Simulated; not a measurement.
# The vacancy V_Ga in GaN (P6_3mc) at charge 0, part 2 of 2

Wanted: the geometry of V_Ga at charge 0 in GaN (P6_3mc), and the states that it brings. We take a cell of 72 host atoms with 1 Ga taken out.

Plane-wave PAW DFT, r2SCAN and HSE06; relaxation and single points of a defect supercell.

So far. Step 3 (Single point): Under r2SCAN at the first k-point of a 2×2×2 shifted mesh, the highest filled state is spin down, spread over 8 of 71 atoms, and the lowest empty one, 0.68 eV above it, is spin down, spread over 7 of 71 atoms.

## (4) Relaxation, HSE06

Level of this step: plane-wave PAW DFT, HSE06; relaxation of all atoms of a supercell; PAW set soft_1.

A change of functional changes the forces, most of all where a carrier localises, so the structure is relaxed again under HSE06.

The sampling is now one point at (¼, ¼, ¼).

Contents of q0_M3.hrelax/input.yaml:

```yaml
crystal:
  checkpoint: "../q0_M3.relax.run"
  host: checkpoint
basis:
  ecutwfc: 420
  xc_grid: 2
hamiltonian:
  xc: hse06
  pseudopotentials: { kind: paw, paw: { folder: soft_1 } }
kpoints:
  mp_grid: { grid: [1, 1, 1], shift: [0.25, 0.25, 0.25] }
magnetization:
  spin_polarized: true
  initial_magnetization: 3
  spin_locking: { lock_magnetization: hard }
scf:
  occupations: { method: fixed }
  max_iter: 80
output:
  forces: true
  charged_corrections:
    epsilon: [5.83, 5.83, 6.02]
    static_epsilon: [10.1, 10.1, 11.19]
    defect_position: [0.444444, 0.555556, 0.499553]
relax:
  f_tol: 0.03
  max_steps: 40
  escape_saddle: false
checkpoint:
  write: "../q0_M3.hrelax.run"
  compress: false
  write_wavefunctions: true
  write_every: 100000
```

On the command line:

```bash
dft run input.yaml --threads 32 --pin off --max-ram 84787MiB --backend cuda --events-out ev --progress --plain --runs-dir out --max-vram 78GiB
```

Numbers of over 12 decimals in the logs are rounded to 6 here.

The log of the run:

```text
[...]
Warning: kpoints.mp_grid.shift: disabling space-group detection — at a shift other than 0 and half a step a hybrid functional's run that is held to the crystal's symmetry can end above its lowest state, and by default nothing tells of it, so the full k-mesh [...]
[...]
exact exchange: scf.exx.singularity resolves to wigner_seitz, which cuts the screened interaction at the faces of the exchange supercell's Wigner-Seitz cell, so that each pair interacts once, at the shortest of its separations (the periodic images that this [...]
[...]
davidson cushion auto → on  (no smearing: the cushion is to keep the highest requested band from converging to the state above it; pin scf.eigensolver.cushion to override)
[...]
Crystal: 71 atoms, lattice volume = 818.845 Å³
Basis set: ecut = 420 eV, 15995 PW (Γ), exchange–correlation on 128×128×144 points (8 copies of the dense FFT grid, shifted against one another)
[...]
Free energy (F): -146273.014279 eV
[...]
Internal energy: -146273.014279 eV  (E = F + TS)
E sigma→0 (E₀):  -146273.014279 eV
Fermi energy:    8.870646 (↑ 8.374375, ↓ 8.870646) eV
[...]
--- Forces (eV/Å), atoms counted from 1 ---
  atom   1  Ga    -0.00004184    -0.00030173    -0.00099765
  atom   2  Ga    -0.00076501     0.00015119    -0.00079007
  [... 4 atoms left out ...]
  [... 65 more lines of this table ...]
  max |Σ_I F_I| component: 4.17e-5 eV/Å
--- Band table (eV) ---
[...]
guard bands above this table: 36 of the run's 390 bands. The solve was not asked for them (output.publish_guard_bands: true or output.eigenvalues: true publishes all)
--- Relaxed structure (5 steps of the walk, 5 accepted, 0 SCFs on fresh bases) ---
  F+E_penalty+E_count = -146273.01427871 eV   max|allowed force component| = 4.823e-3 eV/Å
  atoms:
    - { symbol: Ga, position: [0.223144, 0.111285, 0.249382], spin: 0.0 }
    - { symbol: Ga, position: [0.111149, 0.218457, 0.500550], spin: 0.0 }
    [... 4 atoms left out ...]
  [... 65 more lines of this table ...]
[key lines of the parts left out:]
Magnetization: 3.0000 μB (319.0000 up, 316.0000 down)
```

Wall time 47 s (1 × NVIDIA GB200 with 32 threads of Arm Neoverse V2, shared host); peak memory 2.8 GiB.

The steps of the relaxation:

| step | energy less that of the first step (eV) | largest force component (eV/Å) |
| --- | --- | --- |
| 1 | 0.0000 | 0.1796 |
| 2 | -0.0087 | 0.1238 |
| 3 | -0.0196 | 0.1019 |
| 4 | -0.0213 | 0.0338 |
| 5 | -0.0215 | 0.0048 |

The atoms that moved most (Å):

| atom | dx | dy | dz | length |
| --- | --- | --- | --- | --- |
| N34 | -0.043 | 0.025 | 0.019 | 0.053 |
| N39 | 0.000 | 0.000 | 0.044 | 0.044 |
| Ga26 | 0.005 | 0.024 | -0.014 | 0.028 |
| Ga57 | -0.018 | -0.016 | -0.013 | 0.028 |
| Ga33 | 0.002 | -0.001 | 0.028 | 0.028 |
| Ga13 | -0.016 | -0.011 | 0.013 | 0.024 |
| Ga44 | 0.002 | 0.020 | 0.012 | 0.023 |
| N42 | 0.001 | 0.021 | -0.009 | 0.022 |

The largest force component ends at 0.0048 eV/Å, within the tolerance of 0.03 eV/Å. The energy fell by 0.02 eV.

The atoms nearest to the centre after the run:

| atom | distance (Å) |
| --- | --- |
| N34 | 2.010 |
| N11 | 2.173 |
| N42 | 2.176 |
| N39 | 2.183 |
| Ga33 | 3.139 |
| Ga26 | 3.139 |
| Ga57 | 3.140 |
| Ga36 | 3.198 |
| Ga13 | 3.198 |
| Ga44 | 3.201 |
| Ga2 | 3.201 |
| Ga65 | 3.203 |
| Ga9 | 3.204 |
| Ga40 | 3.206 |
| Ga10 | 3.211 |
| Ga41 | 3.212 |

## (5) Single point

This run also reports how far each state near the gap is spread, and the spin density at the nuclei.

Contents of q0_M3.hyb/input.yaml:

```yaml
crystal:
  checkpoint: "../q0_M3.hrelax.run"
  host: checkpoint
basis:
  ecutwfc: 420
  xc_grid: 2
hamiltonian:
  xc: hse06
  pseudopotentials: { kind: paw, paw: { folder: soft_1 } }
kpoints:
  mp_grid: { grid: [1, 1, 1], shift: [0.25, 0.25, 0.25] }
magnetization:
  spin_polarized: true
  initial_magnetization: 3
  spin_locking: { lock_magnetization: hard }
scf:
  occupations: { method: fermi_dirac, width: 0.01 }
  max_iter: 80
output:
  forces: true
  charged_corrections:
    epsilon: [5.83, 5.83, 6.02]
    static_epsilon: [10.1, 10.1, 11.19]
    defect_position: [0.444444, 0.555556, 0.499553]
  eigenvalues: true
  eigenstates: { localisation: true }
  efg: {}
checkpoint:
  read: "../q0_M3.hrelax.run"
  write: "../q0_M3.hyb.run"
  compress: false
  write_wavefunctions: false
  write_every: 100000
```

The log of the run:

```text
[...]
Warning: checkpoint.read: spin seed differs: saved <digest>, current <digest>; [...]
Warning: checkpoint.read: where the exact-exchange loop starts from the saved orbitals it accepts no state on its first cycle, because this run fills its levels by another recipe than the state's run did (scf.occupations, or the total moment that [...]
[...]
Crystal: 71 atoms, lattice volume = 818.845 Å³
Basis set: ecut = 420 eV, 15995 PW (Γ), exchange–correlation on 128×128×144 points (8 copies of the dense FFT grid, shifted against one another)
Bands: 390, of which v1, the nominal top of the filled ones, is band 318 counted from 1 (317 counted from 0)
Symmetry: 1 space group operations
k-points: 1
[...]
SCF 1 converged in 7 iterations: F = -146273.014279 eV  dr2 = 1.09e-8
[...]
hybrid outer 1: dexx = +5.490e-9 eV, tail = 3.78e-8 eV
[...]
Magnetization: 3.0000 μB (319.0000 up, 316.0000 down)
Absolute magnetization: 3.4664 μB (∫|ρ↑−ρ↓|, with the PAW one-centre terms)
[...]
Per-site moments (μB) at R_I (Å): [(2.9380647091255186e-5, 0.800364), (0.000784326, 0.792835), (0.000437941, 0.794577), [... 6 left out ...]
Free energy (F): -146273.014279 eV
Frozen-core exchange: fock
[...]
Internal energy: -146273.014279 eV  (E = F + TS)
E sigma→0 (E₀):  -146273.014279 eV
Fermi energy:    9.570869 (↑ 10.857780, ↓ 9.570869) eV
[...]
--- Forces (eV/Å), atoms counted from 1 ---
  atom   1  Ga    -0.00001240    -0.00027346    -0.00092030
  atom   2  Ga    -0.00066496     0.00022818    -0.00084676
  [... 4 atoms left out ...]
  [... 65 more lines of this table ...]
  max |Σ_I F_I| component: 2.73e-6 eV/Å
[...]
--- Band table (eV) ---
[...]
```

Wall time 17 s (1 × NVIDIA GB200 with 32 threads); peak memory 2.8 GiB; 2.9 min of CPU time.

Under HSE06 at one point at (¼, ¼, ¼), the highest filled state is spin down, spread over 4 of 71 atoms, and the lowest empty one, 1.40 eV above it, is spin down, spread over 6 of 71 atoms.

The largest moments in the atoms' spheres: N39 0.60, N11 0.60, N42 0.59, N34 0.22, N58 0.06, N27 0.06 μB.

Contact couplings A = (2/3) μ0 ge μB gN μN ρs / (2S h), for each element's most abundant magnetic isotope:

| atom | isotope | distance from the centre (Å) | contact spin density (e/Å³) | A (MHz) |
| --- | --- | --- | --- | --- |
| Ga10 | 69Ga | 3.21 | -0.784 | -41.7 |
| Ga41 | 69Ga | 3.21 | -0.774 | -41.1 |
| Ga13 | 69Ga | 3.20 | -0.651 | -34.6 |
| Ga44 | 69Ga | 3.20 | -0.636 | -33.8 |
| Ga40 | 69Ga | 3.21 | -0.624 | -33.1 |

From the caveats of place-levels on the HSE06 run of this state at one point at (¼, ¼, ¼), each cut to its opening words:

- charge 0 (3 μB): flagged: gap may close across zone
- charge 0 (3 μB): flagged: stability check not made

## (6) What came out

```
charge                                                                    : 0
total moment                                                              : 3.00 μB, locked in the input
energy gained in the first finished relaxation of this state as set up    : 2.26 eV, from the randomly displaced start
largest displacement from the ideal sites (HSE06)                         : 0.23 Å, counted against the far atoms
atoms nearest to the centre (HSE06)                                       : N 2.01, N 2.17, N 2.18, N 2.18, Ga 3.14, Ga 3.14, Ga 3.14, Ga 3.20, Ga 3.20 Å
highest filled state at the first k-point (r2SCAN, 2×2×2 shifted mesh)    : spin down, spread over 8 of 71 atoms
lowest empty state at the first k-point (r2SCAN, 2×2×2 shifted mesh)      : 0.68 eV above it, spin down, spread over 7 of 71 atoms
largest moment in an atom's sphere (r2SCAN, 2×2×2 shifted mesh)           : 0.54 μB on N11, 2.2 Å from the centre; 2 others come within a tenth of that
largest contact hyperfine coupling (r2SCAN, 2×2×2 shifted mesh)           : -38 MHz (69Ga, Ga10)
highest filled state at the first k-point (HSE06, one point at (¼, ¼, ¼)) : spin down, spread over 4 of 71 atoms
lowest empty state at the first k-point (HSE06, one point at (¼, ¼, ¼))   : 1.40 eV above it, spin down, spread over 6 of 71 atoms
largest moment in an atom's sphere (HSE06, one point at (¼, ¼, ¼))        : 0.60 μB on N39, 2.2 Å from the centre; 2 others come within a tenth of that
largest contact hyperfine coupling (HSE06, one point at (¼, ¼, ¼))        : -42 MHz (69Ga, Ga10)
```

In words: At charge 0 the cell relaxes by 2.26 eV from its start (a figure that depends in part on that start) in its first finished relaxation; after the last one (HSE06) atoms stand up to 0.23 Å from the ideal sites; at the first k-point (r2SCAN, 2×2×2 shifted mesh) the highest filled state is spread over 8 of 71 atoms and the lowest empty one lies 0.68 eV above it. place-levels (HSE06) holds charge 0 at 3 μB (lowest) and 1 μB (0.04 eV over the lowest), and puts (+1/0) at 0.64 eV and (0/−1) at 1.33 eV above the valence top, with a gap of 3.20 eV. The energy fell by 2.265 eV from the randomly displaced start; against the sites as typed, N11 ends farthest off, by 0.21 Å, once the mean shift is taken out. Under r2SCAN at a 2×2×2 shifted mesh the largest force component on this structure is 0.14 eV/Å, so it isn't at rest in these settings. Under HSE06, from the first step to the last the energy fell by 0.021 eV, and the largest move was 0.05 Å (N34). What this leaves open (HSE06 results): one k-point off the zone centre stands for the whole zone.

[Logs are printed without paths, hosts, clocks, repeated set-up lines and the standing remarks that a program may print on its own settings, such as how far it seeks lower states.]

[Hosts, paths, dates, database ids (printed as entryN), source tags and the programs' standing remarks are cut or masked in the printed files.]

[A defect's name tells the site on which it was built; relaxed atoms can leave that site.]

[For some hosts the program warned that the k-mesh of the response run may be too coarse for force constants and the static dielectric constant; such warnings are not shown here.]
